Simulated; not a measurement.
# Magnetic state of CaFe2As2 from several starts, part 2 of 2

A self-consistent run ends on one state, which hangs on the start. Several orders of CaFe2As2 are therefore started and their energies compared.

Plane-wave spin-polarised DFT; first run at PBE; each input names its own settings.

So far, largest site moment (μB): step 2 (order 1, typed as ferro ++) 2.39; step 3 (order 2, typed as antiferro q=(0,1/2,1/2) +−−+) 2.17; step 4 (start 3: antiferro q=(1/2,1/2,0) +−−+) 2.29; step 5 (start 4: antiferro +−) 2.03.

In doubt: couplings from runs with rigid moments are approximate, which bears on exchange couplings and what follows from them.

## 6. Order 5, typed as antiferro q=(0,1/2,1/2) +−+−

Level of this step: PBE; plane-wave spin-polarised DFT, collinear, PAW, self-consistent single point; PAW set soft_1.

This order needs a doubled cell of 10 atoms.

input.yaml

```yaml
crystal:
  lattice:
    - [0.0, 2.7476037344, 5.9011939204]
    - [5.4880016712, 0.0, 11.8023878408]
    - [5.4880016712, 2.7476037344, 5.9011939204]
  atoms:
    - { symbol: Ca, position: [0.5, 0.0, 0.5] }
    - { symbol: Ca, position: [0.5, 0.5, 0.5] }
    - { symbol: Fe, position: [0.25, 0.0, 0.25], spin: 2.8 }
    - { symbol: Fe, position: [0.25, 0.5, 0.25], spin: -2.8 }
    - { symbol: Fe, position: [0.75, 0.0, 0.75], spin: 2.8 }
    - { symbol: Fe, position: [0.75, 0.5, 0.75], spin: -2.8 }
    - { symbol: As, position: [0.8762355, 0.3762355, 0.1237645] }
    - { symbol: As, position: [0.8762355, 0.8762355, 0.1237645] }
    - { symbol: As, position: [0.1237645, 0.6237645, 0.8762355] }
    - { symbol: As, position: [0.1237645, 0.1237645, 0.8762355] }
magnetization:
  spin_polarized: true
kpoints:
  mp_grid: { grid: [8, 4, 8] }
hamiltonian:
  xc: pbe
  pseudopotentials: { kind: paw, paw: { folder: soft_1 } }
scf:
  occupations: { method: fermi_dirac, width: 0.05 }
  lower_state_search: "off"
checkpoint:
  write: ground.run
  compress: false
  write_wavefunctions: false
  write_every: 100000
```

The run is started by

```bash
> dft run input.yaml --threads 4 --pin off --max-ram 8192MiB --backend cpu --events-out ev --progress --plain --runs-dir out
```

Numbers of over 12 decimals in the logs are rounded to 6 here.

The program printed:

```text
[...]
Crystal: 10 atoms, lattice volume = 177.966 Å³
Basis set: ecut = 420 eV, 3469 PW (Γ), FFT grids on a1−a3, −a1+a2−a3, a2−a3
Bands: 94, of which v1, the nominal top of the filled ones, is band 72 counted from 1 (71 counted from 0)
Symmetry: 8 space group operations
[...]
k-points: 55 of 256
[...]
Starting moments: Σ|m| = 11.2 μB on 4 of 10 sites
[...]
Free energy (F): -40985.207092 eV
[...]
Internal energy: -40985.180005 eV  (E = F + TS)
E sigma→0 (E₀):  -40985.193549 eV
Entropy (-TS):   -0.027087 eV (-2.709 meV/atom)
Fermi energy:    12.362428 eV
[...]
[key lines of the parts left out:]
SCF converged after 16 iterations
Magnetization: 0.0000 μB (72.0000 up, 72.0000 down)
```

Wall time 33 s (4 threads of Arm Neoverse V1, shared host); peak memory 1.4 GiB.

The run ends antiferromagnetic, with moments up to 2.22 μB, 36.1 meV an atom below the first run in free energy.

## 7. Start 6: antiferro q=(1/2,0,1/2) +−−+

The cell is doubled to 10 atoms to hold this order.

This run holds the same structure in another cell (a 6.509 → 13.019 Å, b 13.016 → 6.508 Å, α 25.8 → 40.2°, β 40.1 → 25.8°).

input.yaml, the sections that differ from step 6:

```yaml
crystal:
  lattice:
    - [0.0, 5.4952074688, 11.8023878408]
    - [2.7440008356, 0.0, 5.9011939204]
    - [2.7440008356, 5.4952074688, 5.9011939204]
  atoms:
    - { symbol: Ca, position: [0.0, 0.5, 0.5] }
    - { symbol: Ca, position: [0.5, 0.5, 0.5] }
    - { symbol: Fe, position: [0.0, 0.25, 0.25], spin: 2.8 }
    - { symbol: Fe, position: [0.5, 0.25, 0.25], spin: -2.8 }
    - { symbol: Fe, position: [0.0, 0.75, 0.75], spin: -2.8 }
    - { symbol: Fe, position: [0.5, 0.75, 0.75], spin: 2.8 }
    - { symbol: As, position: [0.3762355, 0.8762355, 0.1237645] }
    - { symbol: As, position: [0.8762355, 0.8762355, 0.1237645] }
    - { symbol: As, position: [0.6237645, 0.1237645, 0.8762355] }
    - { symbol: As, position: [0.1237645, 0.1237645, 0.8762355] }
kpoints:
  mp_grid: { grid: [4, 8, 8] }
# magnetization, hamiltonian, scf, checkpoint: as in step 6
```

The program printed:

```text
[...]
Crystal: 10 atoms, lattice volume = 177.966 Å³
Basis set: ecut = 420 eV, 3477 PW (Γ), FFT grids on a1−a2−a3, a2−a3, a1−a3
Bands: 94, of which v1, the nominal top of the filled ones, is band 72 counted from 1 (71 counted from 0)
Symmetry: 8 space group operations
[...]
k-points: 55 of 256
[...]
Starting moments: Σ|m| = 11.2 μB on 4 of 10 sites
[...]
Free energy (F): -40985.059009 eV
[...]
Internal energy: -40985.009296 eV  (E = F + TS)
E sigma→0 (E₀):  -40985.034152 eV
Entropy (-TS):   -0.049714 eV (-4.971 meV/atom)
Fermi energy:    12.344778 eV
[...]
[key lines of the parts left out:]
SCF converged after 18 iterations
Magnetization: 0.0000 μB (72.0000 up, 72.0000 down)
```

Elapsed: 38 s, on 4 threads; peak memory 1.3 GiB.

The run ends antiferromagnetic, with moments up to 2.17 μB, 21.3 meV an atom below the first run in free energy.

## 8. Energies of the orders

Lowest of the starts tried; no proof of the ground state. Ranking, by row:

| typed order | final state | order kept | energy over the lowest (meV an atom) | energy (meV a magnetic atom) | largest moment (μB) | net moment (μB a cell) | atoms |
| --- | --- | --- | --- | --- | --- | --- | --- |
| antiferro q=(0,1/2,1/2) +-+- | antiferromagnetic | yes | 0 | 0 | 2.224 | 0 | 10 |
| antiferro q=(1/2,0,1/2) +--+ | antiferromagnetic | yes | 14.81 | 37.02 | 2.173 | 0 | 10 |
| antiferro q=(0,1/2,1/2) +--+ | antiferromagnetic | yes | 15.15 | 37.88 | 2.173 | 0 | 10 |
| ferro ++ | ferromagnetic | yes | 36.12 | 90.31 | 2.385 | 4.907 | 5 |
| antiferro q=(1/2,1/2,0) +--+ | antiferromagnetic | yes | 52.17 | 130.4 | 2.287 | 0 | 10 |
| antiferro +- | antiferromagnetic | yes | 57.11 | 142.8 | 2.034 | 0 | 5 |

## 9. Do the couplings give these energies?

Couplings from a run on the lowest state (rigid moments), the nearest shells, then any above a tenth of the largest J:

| pair | distance (Å) | mean J (meV) | range within the shell (meV) |
| --- | --- | --- | --- |
| Fe–Fe | 2.74 | -0.905 | 33 |
| Fe–Fe | 3.88 | -8.57 | 0 |
| Fe–Fe | 5.49 | -3.53 | 3.4 |
| Fe–Fe | 5.90 | -1.85 | 0 |
| Fe–Fe | 6.14 | 1.24 | 2.4 |
| Fe–Fe | 6.51 | -0.587 | 2.0 |
| Fe–Fe | 7.06 | 0.427 | 1.9 |
| Fe–Fe | 7.77 | 0.218 | 0 |

With E = −Σ J e·e over ordered pairs, summed pair by pair out to 9.90 Å, the orders cost (meV a magnetic atom):

| typed order | self-consistent | from the couplings |
| --- | --- | --- |
| antiferro q=(0,1/2,1/2) +-+- | 0.0 | 0.0 |
| antiferro q=(1/2,0,1/2) +--+ | 37.0 | 29.9 |
| antiferro q=(0,1/2,1/2) +--+ | 37.9 | 167.7 |
| ferro ++ | 90.3 | 152.1 |
| antiferro q=(1/2,1/2,0) +--+ | 130.4 | 143.8 |
| antiferro +- | 142.8 | 163.7 |

## 10. Summary of results

* lowest state found: antiferromagnetic (typed antiferro q=(0,1/2,1/2) +−+−)
* largest site moment in that state: 2.22 μB
* net moment a cell in that state: 0 μB
* next state: antiferromagnetic, 37.0 meV a magnetic atom higher

**Reading.** Of the runs that finished, the antiferromagnetic state from the start «antiferro q=(0,1/2,1/2) +−+−» lies lowest, with moments up to 2.22 μB, 37 meV a magnetic atom below the next, another antiferromagnetic state. The couplings rank the orders otherwise than the self-consistent runs; why was not tested.

Caveats: Only free energies at a smearing of 0.05 eV are compared; with states at the Fermi level the differences shift at zero width. Only 6 distinct end states were reached, which is no proof of the ground state: further patterns and wavevectors are not in the ranking. Computed site moments are spin alone, inside a sphere; measured ones hold the orbital part as well. The cell is a computed entry of a database, at its computed volume; whether it is the phase that this substance takes at low temperature was not checked, so the results belong to this structure alone. The program's own search for lower states was off in the run that this rests on.

Calculation against experiment:

| quantity | measured | PBE |
| --- | --- | --- |
| moment (Fe) (μB) | 0.8 | 2.22 (+178.0 %) |

Measured values from arxiv:0902.4492 (2009).

**Verdict.** The moment is off by +178.0 %. No cell relaxation is part of this session.

[Logs and program files are shortened in this print: banners, set-up blocks, solver, clock and traceback lines can be left out without a mark of their own.]

[Logs are printed without paths, hosts, clocks, repeated set-up lines and the standing remarks that a program may print on its own settings, such as how far it seeks lower states.]

[Hosts, paths, dates, database ids (printed as entryN), source tags and the programs' standing remarks are cut or masked in the printed files.]

[Where a cell is said to come from a database of computed structures, the database is the Materials Project.]
